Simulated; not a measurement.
# Charge state 0 of V_H in AlH3 (Fd-3m), part 2 of 2

How does the lattice of AlH3 (Fd-3m) respond to V_H at charge 0, and which states lie at the filling edge? The model is a cell of 64 host atoms with 1 H taken out.

Plane-wave PAW DFT, PBEsol; relaxation and single points of a defect supercell.

So far: Starting point; Relaxing the atoms, PBEsol.

## 3. Levels and charges at this geometry

Level of this step: plane-wave PAW DFT, PBEsol; single point of a neutral defect supercell on the structure relaxed with PBEsol.

Defect states can disperse in a cell of this size, so the energy is taken again at a 2×2×2 shifted mesh, on the relaxed structure. This run also reports how far each state near the gap is spread, and the spin density at the nuclei.

The sampling is now a 2×2×2 shifted mesh.

Input file q0_M1.point/input.yaml:

```yaml
crystal:
  checkpoint: "../q0_M1.relax.run"
  host: checkpoint
basis:
  ecutwfc: 420
  xc_grid: 2
hamiltonian:
  xc: pbesol
kpoints:
  mp_grid: { grid: [2, 2, 2], shift: [0.5, 0.5, 0.5] }
magnetization:
  spin_polarized: true
  initial_magnetization: 1
  spin_locking: { lock_magnetization: hard }
scf:
  occupations: { method: fermi_dirac, width: 0.01 }
  max_iter: 80
output:
  forces: true
  eigenvalues: true
  charged_corrections:
    epsilon: 3.61
    static_epsilon: 7.73
    defect_position: [0.5, 0.696701, 0.5]
  eigenstates: { localisation: true }
  populations: true
  efg: {}
  band_densities: [{ bands: [v1, v1] }, { bands: [c1, c1] }]
  write_density: true
  write_potential: true
  volumetric_format: npy
  elf: true
checkpoint:
  read: "../q0_M1.relax.run"
  write: "../q0_M1.point.run"
  compress: false
  write_wavefunctions: false
  write_every: 100000
```

The run is started by

```
dft run input.yaml --threads 4 --pin off --max-ram 7536MiB --backend cpu --events-out ev --progress --plain --runs-dir out
```

Numbers of over 12 decimals in the logs are rounded to 6 here.

What it wrote:

```text
[...]
crystal.checkpoint: the structure is that of <dir>, a `relax` run, at its step 4: its result, under pbesol at a charge of 0 e; 63 atoms read, 0 with a starting moment; crystal.structure_sha256 for this input is
[...]
Crystal: 63 atoms, lattice volume = 734.122 Å³
Basis set: ecut = 420 eV, 14363 PW (Γ), exchange–correlation on 128×128×128 points (8 copies of the dense FFT grid, shifted against one another)
Bands: 111, of which v1, the nominal top of the filled ones, is band 48 counted from 1 (47 counted from 0)
Symmetry: 1 space group operations
[...]
k-points: 4 of 8 (time reversal used)
[...]
Stability of the state it starts from, as read at its close in the collinear treatment: not read negative (Ritz values of 1 − χ₀K, real part plus size of imaginary part, from 1.0 to 1.2, by its mixing steps under no symmetry); [...]
Starting moments: Σ|m| = 1 μB on 63 of 63 sites; this step starts from the density that it was given
[...]
iter 1 solved again at ethr=5.04e-6 eV; its pass at ethr=3.10e-3 eV (dr2=4.79e-3 eV) is discarded
[...]
SCF iter   7: F=-9126.465497 eV  HF=-9126.465497 eV  |F-HF|=7.48e-10  |Δ(HF+E_count)|=   1.26e-8  Δρ=1.07e-7 (↑1.07e-7 ↓1.06e-7)  dr2=8.77e-10  dr2_m=4.36e-12  M=1.000 μB ∫|m|=1.033 μB  ethr=9.22e-12  ⟨swp⟩=7.2  Hψ=3102  notcnv=0
SCF 1 converged in 7 iterations: F = -9126.465497 eV  dr2 = 8.77e-10
[...]
WARN: The input density's exchange-correlation potential varies sharply where the density is thin. Do not read a vacuum level from v_tot or v_xc, or from such a field of the output density. [...]
SCF converged after 7 iterations
[...]
Magnetization: 1.0000 μB (48.0000 up, 47.0000 down)
Absolute magnetization: 1.0398 μB (∫|ρ↑−ρ↓|, with the PAW one-centre terms)
[...]
Per-site moments (μB) at R_I (Å): [(0.00115563, 0.707454), (0.00281211, 0.706892), (0.00328968, 0.708126), [... 60 left out ...]
Free energy (F): -9126.465497 eV
[...]
Internal energy: -9126.465497 eV  (E = F + TS)
E sigma→0 (E₀):  -9126.465497 eV
Fermi energy:    1.488703 (↑ 2.130233, ↓ 0.659341) eV
[...]
--- Forces (eV/Å), atoms counted from 1 ---
  atom   1  Al    -0.00409446     0.00587294    -0.00383668
  atom   2  Al    -0.00184431    -0.00898481     0.00689544
  [... 3 atoms left out ...]
  atom   6  Al     0.02161999    -0.01167773     0.02005086
  [... 9 atoms left out ...]
  atom  16  Al    -0.00696889    -0.00416812    -0.00807354
  [... 3 atoms left out ...]
  atom  20  H     -0.00066548    -0.00105348    -0.02115932
  [... 3 atoms left out ...]
  atom  24  H      0.01954718     0.00866865    -0.01159902
  [... 8 atoms left out ...]
  atom  33  H     -0.01979692    -0.00221769     0.00092087
  [... 5 atoms left out ...]
  atom  39  H     -0.00960731     0.00936750     0.02311174
  [... 1 atom left out ...]
  atom  41  H     -0.00860145    -0.00157082     0.01526583
  [... 5 atoms left out ...]
  atom  47  H     -0.01421248    -0.01547668     0.01784381
  [... 9 atoms left out ...]
  atom  57  H      0.01203270     0.00062105    -0.00718382
  [... 5 atoms left out ...]
  atom  63  H      0.01018783    -0.01995331    -0.01853702
  max |Σ_I F_I| component: 5.41e-6 eV/Å
--- PAW observables at the nuclei: V_zz in 10²¹ V/m², potentials from the cell's mean, atoms counted from 1 ---
  [... 10 lines on atoms farther from the defect left out ...]
  atom   6  Al V_zz =    +0.957358   η = 0.1499   by run symmetry: allowed
            electrostatic potential = -1221.370565 V   contact ρ = 10041.225164 e/Å³   contact ρ_s (e/Å³): all electrons +1.660482, valence +1.674108
  [... 18 lines on atoms farther from the defect left out ...]
  atom  16  Al V_zz =    +0.914007   η = 0.2006   by run symmetry: allowed
[...]
atom  20  H  V_zz =    +1.174886   η = 0.2172   by run symmetry: allowed
[...]
atom  24  H  V_zz =    +1.148937   η = 0.2245   by run symmetry: allowed
[...]
atom  33  H  V_zz =    +1.173387   η = 0.2175   by run symmetry: allowed
[...]
atom  39  H  V_zz =    +1.150613   η = 0.2239   by run symmetry: allowed
[...]
atom  41  H  V_zz =    +1.103234   η = 0.2349   by run symmetry: allowed
[...]
atom  47  H  V_zz =    +1.081405   η = 0.2408   by run symmetry: allowed
[...]
atom  57  H  V_zz =    +1.101423   η = 0.2357   by run symmetry: allowed
[...]
atom  63  H  V_zz =    +1.085655   η = 0.2390   by run symmetry: allowed
[...]
--- Band table (eV; the first three rows and the last of 8) ---
[...]
[... further k-points left out ...]
--- Löwdin populations: 63 sites ---
  site symbol       q [e]    m [muB]
     0     Al      2.3121     0.0075
     1     Al      2.3157     0.0194
  [... 3 atoms left out ...]
     5     Al      2.4499     0.3197
  [... 9 atoms left out ...]
    15     Al      2.4517     0.3197
  [... 3 atoms left out ...]
    19      H      1.1930     0.0208
  [... 3 atoms left out ...]
    23      H      1.1913     0.0208
  [... 8 atoms left out ...]
    32      H      1.1929     0.0208
  [... 5 atoms left out ...]
    38      H      1.1915     0.0207
  [... 1 atom left out ...]
    40      H      1.1928     0.0064
  [... 5 atoms left out ...]
    46      H      1.1912     0.0066
  [... 9 atoms left out ...]
    56      H      1.1927     0.0064
  [... 5 atoms left out ...]
    62      H      1.1917     0.0066
  spilling = 0.013702 (of n_electrons = 95.000000)
--- Band densities, each state counted as filled ---
  window                                       electrons  max residual (eV)  cut levels
  bands: [v1, v1]                    1.000000 + 1.000000             4.5e-4           0
  bands: [c1, c1]                    1.000000 + 1.000000             2.2e-4           0
```

Run time: 48 s. Hardware: 4 threads of Arm Neoverse V1, shared host; peak memory 2 GiB; 3.1 min of CPU time.

In the SCF lines HF is the Harris–Foulkes energy and dr2 the Hartree energy of the density residual, in eV; the loop may stop once dr2 is under the threshold and the program's other checks hold. Hψ counts applications of the Hamiltonian.

Under PBEsol at a 2×2×2 shifted mesh the largest force component on this structure is 0.03 eV/Å.

States next to the filling edge at the first k-point, on the run's own zero (eigenstates.tsv). The participation number counts the atoms that a state is spread over, of 63; bands count from 0.

| spin | band | energy (eV) | occupation | participation | largest share on | share |
| --- | --- | --- | --- | --- | --- | --- |
| down | 41 | -1.624 | 1.00 | 41.0 | H63 | 0.03 |
| down | 42 | -1.358 | 1.00 | 36.8 | H53 | 0.05 |
| down | 43 | -1.085 | 1.00 | 38.7 | H22 | 0.05 |
| down | 44 | -1.070 | 1.00 | 36.1 | H30 | 0.06 |
| down | 45 | -0.749 | 1.00 | 34.7 | H52 | 0.06 |
| down | 46 | -0.612 | 1.00 | 38.9 | H39 | 0.03 |
| down | 47 | 1.925 | 0.00 | 15.3 | Al6 | 0.16 |
| down | 48 | 3.244 | 0.00 | 48.7 | Al13 | 0.04 |
| down | 49 | 3.270 | 0.00 | 52.4 | Al8 | 0.05 |
| down | 50 | 3.354 | 0.00 | 46.0 | Al14 | 0.04 |
| down | 51 | 3.585 | 0.00 | 38.4 | Al5 | 0.05 |
| up | 42 | -1.395 | 1.00 | 36.6 | H30 | 0.06 |
| up | 43 | -1.110 | 1.00 | 39.2 | H22 | 0.04 |
| up | 44 | -1.088 | 1.00 | 36.0 | H30 | 0.07 |
| up | 45 | -0.779 | 1.00 | 34.0 | H52 | 0.06 |
| up | 46 | -0.635 | 1.00 | 39.0 | H36 | 0.03 |
| up | 47 | 1.038 | 1.00 | 12.4 | Al6 | 0.18 |
| up | 48 | 3.228 | 0.00 | 49.3 | Al13 | 0.05 |
| up | 49 | 3.230 | 0.00 | 52.9 | Al8 | 0.05 |
| up | 50 | 3.273 | 0.00 | 46.7 | Al14 | 0.05 |
| up | 51 | 3.568 | 0.00 | 55.4 | Al12 | 0.03 |
| up | 52 | 3.582 | 0.00 | 45.3 | Al5 | 0.05 |

Under PBEsol at the first k-point of a 2×2×2 shifted mesh, the highest filled state is spin up, spread over 12 of 63 atoms, and the lowest empty one, 0.89 eV above it, is spin down, spread over 15 of 63 atoms.

Löwdin populations of the atoms near the centre, and their excess over far atoms of the same element, which can also hold differences between inequivalent host sites (the log counts sites from 0):

| atom | distance from the centre (Å) | electrons | excess |
| --- | --- | --- | --- |
| Al6 | 1.67 | 2.450 | 0.138 |
| Al16 | 1.69 | 2.452 | 0.140 |
| H57 | 2.27 | 1.193 | -0.010 |
| H41 | 2.28 | 1.193 | -0.010 |
| H47 | 2.28 | 1.191 | -0.011 |
| H63 | 2.28 | 1.192 | -0.011 |
| H20 | 2.52 | 1.193 | -0.009 |
| H33 | 2.52 | 1.193 | -0.009 |

The atoms' spheres hold 0.22 of the 1 μB, none over 0.03 μB.

Contact couplings A = (2/3) μ0 ge μB gN μN ρs / (2S h), for each element's most abundant magnetic isotope:

| atom | isotope | distance from the centre (Å) | contact spin density (e/Å³) | A (MHz) |
| --- | --- | --- | --- | --- |
| Al16 | 27Al | 1.69 | 1.68 | 289.6 |
| Al6 | 27Al | 1.67 | 1.66 | 286.8 |
| Al9 | 27Al | 3.34 | 0.293 | 50.6 |
| Al3 | 27Al | 3.34 | 0.293 | 50.6 |
| H20 | 1H | 2.52 | 0.0598 | 39.6 |
| H33 | 1H | 2.52 | 0.0597 | 39.6 |
| H24 | 1H | 2.54 | 0.0596 | 39.5 |
| H39 | 1H | 2.54 | 0.0594 | 39.3 |
| Al12 | 27Al | 3.88 | 0.227 | 39.2 |
| Al2 | 27Al | 3.88 | 0.226 | 39.0 |

Spin density in the bc plane at fractional x = 0.500, through the centre, with atoms of H within 0.45 Å of it.

Values in e/Å³, 13 rows by 16 columns, each cell a mean:
```
0.00 0.00 0.00 0.00 0.00 0.00 0.00 0.00 0.00 0.00 0.00 0.00 0.00 0.00 0.00 0.00
0.00 0.00 0.00 0.00 0.00 0.00 0.00 0.00 0.00 0.00 0.00 0.00 0.00 0.00 0.00 0.00
0.00 0.00 0.00 0.00 0.00 0.00 0.00 0.01 0.00 0.00 0.00 0.00 0.01 0.00 0.00 0.00
0.00 0.00 0.00 0.00 0.00 0.00 0.01 0.02 0.02 0.00 0.00 0.00 0.00 0.00 0.00 0.00
0.00 0.00 0.00 0.00 0.00 0.00 0.00 0.01 0.00 0.01 0.03 0.02 0.01 0.00 0.00 0.00
0.00 0.00 0.00 0.00 0.00 0.00 0.00 0.00 0.01 0.06 0.09 0.07 0.02 0.01 0.00 0.00
0.00 0.00 0.00 0.00 0.01 0.01 0.00 0.00 0.02 0.08 0.12 0.08 0.03 0.01 0.00 0.00
0.00 0.00 0.00 0.00 0.00 0.00 0.00 0.00 0.01 0.04 0.08 0.05 0.02 0.00 0.00 0.00
0.00 0.00 0.00 0.00 0.00 0.00 0.01 0.01 0.01 0.00 0.01 0.01 0.00 0.00 0.00 0.00
0.00 0.00 0.00 0.00 0.00 0.00 0.01 0.02 0.01 0.00 0.00 0.00 0.00 0.00 0.00 0.00
0.00 0.00 0.00 0.00 0.00 0.00 0.00 0.00 0.00 0.00 0.00 0.00 0.01 0.00 0.00 0.00
0.00 0.00 0.00 0.00 0.00 0.00 0.00 0.00 0.00 0.00 0.00 0.00 0.00 0.00 0.00 0.00
0.00 0.00 0.00 0.00 0.00 0.00 0.00 0.00 0.00 0.00 0.00 0.00 0.00 0.00 0.00 0.00
```
Columns run along b (9.0 Å), rows up along c (9.0 Å). Atoms in or near the plane, at fractional coordinates: H at (0.00, 0.80), H at (0.50, 0.30), H at (0.00, 0.20), H at (0.50, 0.70), H at (0.30, 0.50), H at (0.80, 0.00), H at (0.20, 0.00), H at (0.75, 0.26), H at (0.75, 0.74).

Valence density in the bc plane at fractional x = 0.500, through the centre, with atoms of H within 0.45 Å of it. It is the smooth field of the valence electrons, not physical close to the nuclei.

Ten steps, logarithmic in the rise over the least value, from '0' (0.0 e/Å³) to '9' (1.5 e/Å³), each cell a mean:
```
3457886420000000135897643
4456665310000000124666554
6655554311000000123455556
8765444321111111234444568
9754555532234332345655579
8654566644456654457764467
5433456654579865457754345
2222345545689865555543222
1001234445567765544431101
0000134565555555544321000
0000236776544445543210000
0000247997543445543210000
0000246887544445543210000
0000135666545555543211000
0001134555566665544321000
1111234445678865555432111
4322356554689965556653233
6543467654568754457764456
9754566543345433356655568
9764455432222221234554579
7655444321001101123445567
5555554310000000124565555
4456776320000000135787644
3457997420000000136898643
```
Columns run along b (9.0 Å), rows up along c (9.0 Å). Atoms in or near the plane, at fractional coordinates: H at (0.00, 0.80), H at (0.50, 0.30), H at (0.00, 0.20), H at (0.50, 0.70), H at (0.30, 0.50), H at (0.80, 0.00), H at (0.20, 0.00), H at (0.75, 0.26), H at (0.75, 0.74).

ELF in the bc plane at fractional x = 0.500, through the centre, with atoms of H within 0.45 Å of it. It is the smooth field of the valence electrons, not physical close to the nuclei.

Ten even steps from '_' (0.00) to '@' (1.00), each cell a mean:
```
__..++@@@@@@@@%%--______________..**@@@@@@@@##::__
--::--**%%@@##--..________________::**%%@@%%==::--
%%##--::==--::..____________________..--==----++%%
@@@@**::::--====::____..--::____..--====--::==%%@@
@@@@##::==%%@@%%++....**%%##--__::##@@%%**--==@@@@
@@@@++::**@@@@@@++::==@@@@@@**::--%%@@@@%%==--%%@@
@@##::..**@@@@@@++::##@@@@@@%%----%%@@@@@@==..==@@
++--____==####++----##@@@@@@%%==--**%%@@%%--__..==
..______....::::::::++%%@@@@##++==++++++--..______
__________..==****==::==**++++++****++--..________
________::**@@@@@@%%==....::==##%%%%##==..________
________==@@@@@@@@@@++..__..++%%@@@@%%++::________
________--%%@@@@@@@@++..__..++%%@@@@%%++::________
__________--##%%%%**--::----==**####**--..________
__________..::--==----##%%%%**++++++==--::________
--..____::====--::::**@@@@@@%%++--++####**::____::
%%++....++@@@@%%==--##@@@@@@@@==--##@@@@@@==..--##
@@@@==::**@@@@@@++::++@@@@@@##::--%%@@@@@@==::**@@
@@@@**::++@@@@@@**..::##@@@@++..--%%@@@@%%--==%%@@
@@@@##::--**####==____--**==..__..++##**==::==@@@@
@@%%++::::::::..________..________....::::::--##@@
**==::==****==..__________________..--**##**----++
....==%%@@@@@@**::______________..==%%@@@@@@**::..
__..++@@@@@@@@@@++______________::%%@@@@@@@@%%::__
```
Columns run along b (9.0 Å), rows up along c (9.0 Å). Atoms in or near the plane, at fractional coordinates: H at (0.00, 0.80), H at (0.50, 0.30), H at (0.00, 0.20), H at (0.50, 0.70), H at (0.30, 0.50), H at (0.80, 0.00), H at (0.20, 0.00), H at (0.75, 0.26), H at (0.75, 0.74).

From the caveats of place-levels on the PBEsol run of this state at a 2×2×2 shifted mesh, each cut to its opening words:

- charge 0 (1 μB): its displacements don't fall off away from the defect: farther atoms stand 0.017 Å off the host's places

## 4. What came out

```
charge                                                                 : 0
total moment                                                           : 1.00 μB, locked in the input
energy gained in the first finished relaxation of this state as set up : 0.60 eV, from the randomly displaced start
largest displacement from the ideal sites                              : 0.10 Å
atoms nearest to the centre                                            : Al 1.67, Al 1.69, H 2.27, H 2.28, H 2.28, H 2.28 Å
highest filled state at the first k-point                              : spin up, spread over 12 of 63 atoms
lowest empty state at the first k-point                                : 0.89 eV above it, spin down, spread over 15 of 63 atoms
largest contact hyperfine coupling                                     : 290 MHz (27Al, Al16)
```

In words: At charge 0 the cell relaxes by 0.60 eV from its start (a figure that depends in part on that start) in its first finished relaxation; after the last one (PBEsol) atoms stand up to 0.10 Å from the ideal sites; at the first k-point the highest filled state is spread over 12 of 63 atoms and the lowest empty one lies 0.89 eV above it. place-levels (PBEsol) holds charge 0 at 1 μB, and puts (+1/0) at 1.74 eV (no change of the lowest state) and (0/−1) at 1.71 eV (no change of the lowest state) above the valence top, with a gap of 2.94 eV. The energy fell by 0.597 eV from the randomly displaced start; against the sites as typed, H57 ends farthest off, by 0.10 Å, once the mean shift is taken out. What this leaves open: PBEsol makes the gap too small and tends to spread out bound carriers.

[Logs are printed without paths, hosts, clocks, repeated set-up lines and the standing remarks that a program may print on its own settings, such as how far it seeks lower states.]

[Hosts, paths, dates, database ids (printed as entryN), source tags and the programs' standing remarks are cut or masked in the printed files.]

[A defect's name tells the site on which it was built; relaxed atoms can leave that site.]

[For some hosts the program warned that the k-mesh of the response run may be too coarse for force constants and the static dielectric constant; such warnings are not shown here.]
